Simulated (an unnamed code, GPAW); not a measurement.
# Energy-loss spectra of BiAs (model structure) at finite momentum

What would EELS show for BiAs (model structure) at finite q? The cell was made here by substitution or stacking, whether or not such a phase is known. The cell is first relaxed with the unnamed code.

Program: GPAW 26.7.0. Level of theory: DFT, PBE, plane-wave PAW (GPAW data sets), scalar-relativistic, RPA, finite momentum transfer. Results are calculated unless marked as measured.

Report form: the programs' logs are mostly left out.

### Step 1. Starting point

The cell holds 2 atoms: 1 Bi and 1 As. Cell: a = 4.193 Å, b = 4.193 Å, c = 26.672 Å, α = 90.0°, β = 90.0°, γ = 60.0°. All Sb replaced by Bi in a single layer of SbAs. Vacuum lies along c. The height across the vacuum is the one that the program set for its solve, not the one typed.

### Step 2. Relaxation

Spectra hang on bond lengths, so the cell is first brought to its minimum.

This step: DFT, PBE, plane-wave PAW, default files, scalar-relativistic, relaxation (unnamed code).

input.yaml reads:

```yaml
crystal:
  lattice:
    - [4.1930637839, 0.0, 0.0]
    - [2.096531892, 3.6312997566, 0.0]
    - [0.0, 0.0, 17.39222307]
  atoms:
    - { symbol: Bi, position: [0.6666666667, 0.6666666667, 0.54128088] }
    - { symbol: As, position: [0.0, 0.0, 0.45871912] }
  periodic: [true, true, false]
kpoints:
  mp_grid: { grid: [6, 6, 1] }
scf:
  occupations: { method: fermi_dirac, width: 0.05 }
hamiltonian:
  xc: pbe
output:
  forces: true
  stress: true
relax:
  f_tol: 0.02
  max_steps: 50
  cell: {}
```

Run with:

```console
> dft run input.yaml --threads 1 --pin off --max-ram 4096MiB --backend cpu --events-out ev --progress --plain --runs-dir out
```

It took 33 s on 1 thread of Arm Neoverse V1, shared host; peak memory 0.48 GiB.

With the open boundary the program solves in a cell lengthened to 26.7 Å along the normal; volumes below are of that cell.

Step by step:

```tsv
step	energy less that of the first step (eV)	largest force component (eV/Å)	volume (Å³)
1	0.0000	0.3712	406.11
2	0.0167	1.2068	382.40
3	-0.0473	0.0778	394.49
4	-0.0703	0.1296	384.17
5	-0.0834	0.0452	369.21
6	-0.0836	0.0017	370.43
7*	-0.0827	0.0019	370.43
```

Relaxation steps marked * repeat the geometry before them on a plane-wave basis chosen anew for their cell, so energy and pressure can jump there. Relaxation step 2 was tried and not accepted.

The run keeps the 6 symmetry operations that it works with, so distortions that break them were not tested.

```tsv
cell as run	before	after	change
a (Å)	4.193	4.005	-4.5 %
b (Å)	4.193	4.005	-4.5 %
```

The atoms that moved most (Å, along periodic axes as changes of fractional coordinates times the final cell, across vacuum about the mean position):

```tsv
atom	dx	dy	dz	length
Bi1	0.000	0.000	0.055	0.055
As2	0.000	0.000	-0.055	0.055
```

Final coordinates:

```cif
data_structure
_symmetry_space_group_name_H-M 'P 1'
_symmetry_Int_Tables_number 1
_cell_length_a 4.0046
_cell_length_b 4.0046
_cell_length_c 26.6719
_cell_angle_alpha 90.000
_cell_angle_beta 90.000
_cell_angle_gamma 60.000
_cell_volume 370.43
loop_
_atom_site_label
_atom_site_type_symbol
_atom_site_fract_x
_atom_site_fract_y
_atom_site_fract_z
_atom_site_occupancy
Bi1 Bi 0.66667 0.66667 0.35502 1
As2 As 0.00000 0.00000 0.29706 1
```

The relaxation ends with a largest force component of 0.0019 eV/Å.

### Step 3. Ground state

First the ground state: is it a metal or has it a gap?

This step: DFT, PBE, plane-wave PAW (GPAW data sets), scalar-relativistic, ground state (GPAW 26.7.0).

The cell differs from the one that the last finished run ended in (c 26.672 → 17.392 Å).

gs.py reads:

```python
from ase import Atoms
from ase.dft.bandgap import bandgap
from gpaw import GPAW, PW, FermiDirac

atoms = Atoms(['Bi', 'As'],
              cell=[[4.004642134691, -0.000000000029, 0.000000000000],
                    [2.002321067370, 3.468121821693, 0.000000000000],
                    [0.000000000000, 0.000000000000, 17.392223070000]],
              scaled_positions=[[0.666666666667, 0.666666666667, 0.544438812700],
                                [0.000000000000, 0.000000000000, 0.455561187300]],
              pbc=[True, True, False])
atoms.calc = GPAW(mode=PW(450), xc='PBE', kpts={'size': (7, 7, 1), 'gamma': True},
                  occupations=FermiDirac(0.05), maxiter=150, txt='gs.txt')
print('energy (eV)', atoms.get_potential_energy())
print('Fermi level (eV)', atoms.calc.get_fermi_level())
print('valence electrons', atoms.calc.get_number_of_electrons())
print('gap (eV)', bandgap(atoms.calc, output=None)[0])
print('direct gap (eV)', bandgap(atoms.calc, direct=True, output=None)[0])
atoms.calc.write('gs.gpw')
```

Run with:

```console
> OMP_NUM_THREADS=1 python gs.py
```

Read-outs, printed or worked out from the files:

* energy: -9.142 eV
* Fermi energy: -1.792 eV
* gap on the k-mesh: 1.095 eV
* direct gap on the mesh: 1.095 eV
* electrons: 20

There is a gap, 1.09 eV on this mesh (points off the mesh can give less).

### Step 4. Bands for the response

The response needs many more empty bands than the density does.

This step: DFT, PBE, plane-wave PAW (GPAW data sets), scalar-relativistic, bands at fixed density (GPAW 26.7.0).

nscf.py reads:

```python
from ase.dft.bandgap import bandgap
from gpaw import GPAW, FermiDirac

calc = GPAW('gs.gpw').fixed_density(kpts={'size': (18, 18, 1), 'gamma': True}, nbands=51, convergence={'bands': 45},
                                    occupations=FermiDirac(0.001), txt='nscf.txt')
print('gap (eV)', bandgap(calc, output=None)[0])
print('direct gap (eV)', bandgap(calc, direct=True, output=None)[0])
print('top band over the Fermi level (eV)', min(calc.get_eigenvalues(kpt=k)[44] for k in range(len(calc.get_ibz_k_points()))) - calc.get_fermi_level())
calc.write('full.gpw', mode='all')
```

Run with:

```console
> OMP_NUM_THREADS=1 python nscf.py
```

### Step 5. Loss at finite momentum

At finite momentum transfer the loss function −Im 1/ε shows plasmons and single-particle transitions.

This step: DFT, PBE, plane-wave PAW (GPAW data sets), scalar-relativistic, RPA, finite momentum transfer (GPAW 26.7.0).

eels.py reads:

```python
import numpy as np
from gpaw.response.df import DielectricFunction

df = DielectricFunction('full.gpw', frequencies={'type': 'nonlinear', 'domega0': 0.03, 'omega2': 8},
                        ecut=50,
                        eta=0.2,
                        nbands=45,
                        truncation='2D',
                        txt='df.txt')
for i, q_c in enumerate([[0.1111111111, 0.0000000000, 0.0000000000], [0.2222222222, 0.0000000000, 0.0000000000], [0.5000000000, 0.0000000000, 0.0000000000]]):
    df.get_eels_spectrum(xc='RPA', q_c=np.array(q_c), filename=f'eels_{i}.csv')
```

Run with:

```console
> OMP_NUM_THREADS=1 python eels.py
```

This step gave:

| Property | Result |
| --- | --- |
| centre of weight of the strongest loss peak in the window | 8.674 eV |

The loss function −Im 1/ε(q,E) has structure finer than the step of the table below, so its rows give means over 0.5 eV, whole bins alone (the curve runs from 0 to 16.5 eV). Peaks (eV: height): q = 0.20 Å⁻¹ 8.52: 1.12, 10.10: 0.939; q = 0.40 Å⁻¹ 7.27: 0.573, 12.02: 0.599; q = 0.91 Å⁻¹ 7.44: 0.287.

The momentum lies along (0.87, -0.50, 0.00); shown as far as the bands summed reach, 17 eV; for a sheet the height is as the program scales it; sum at mesh points, not converged in k. Loss function −Im 1/ε(q,E) against energy loss; means over each step:

```tsv
energy loss (eV)	q = 0.20 Å⁻¹	q = 0.40 Å⁻¹	q = 0.91 Å⁻¹
0.5	0.00349	0.00166	8.3e-4
1.0	0.00830	0.00391	0.00193
1.5	0.0213	0.00967	0.00456
2.0	0.0611	0.0298	0.0128
2.5	0.0980	0.0479	0.0239
3.0	0.107	0.0472	0.0286
3.5	0.135	0.0556	0.0383
4.0	0.204	0.0772	0.0519
4.5	0.236	0.0971	0.0637
5.0	0.278	0.118	0.0794
5.5	0.357	0.138	0.100
6.0	0.550	0.197	0.0981
6.5	0.753	0.292	0.120
7.0	1.03	0.477	0.172
7.5	0.996	0.520	0.271
8.0	1.01	0.456	0.204
8.5	1.10	0.444	0.144
9.0	0.967	0.448	0.135
9.5	0.814	0.407	0.128
10.0	0.917	0.473	0.127
10.5	0.871	0.536	0.131
11.0	0.749	0.569	0.142
11.5	0.650	0.556	0.158
12.0	0.564	0.590	0.162
12.5	0.474	0.555	0.168
13.0	0.400	0.530	0.177
13.5	0.356	0.526	0.191
14.0	0.315	0.492	0.210
14.5	0.279	0.432	0.233
15.0	0.277	0.409	0.254
15.5	0.255	0.360	0.276
16.0	0.289	0.405	0.314
```

### Step 6. Summary of results

```yaml
centre_of_weight_of_the_strongest_loss_peak_in_the_window: 8.67 eV
```

What this shows: At q = 0.20 Å⁻¹ the loss function has distinct maxima near 7.1 eV, 8.5 eV and 10.1 eV. Heights and fine structure depend on the k-mesh and the broadening typed. Spin-orbit coupling is left out although heavy atoms are present. The window ends at 17 eV, and stronger loss can lie above it. Excitons are missing, and the PBE gap shifts the onset of loss.

[Machine, clock and banner lines and Python warnings are left out of the logs.]

[Logs are printed without paths, hosts, clocks, repeated set-up lines and the standing remarks that a program may print on its own settings, such as how far it seeks lower states.]

[Hosts, paths, dates, database ids (printed as entryN), source tags and the programs' standing remarks are cut or masked in the printed files.]
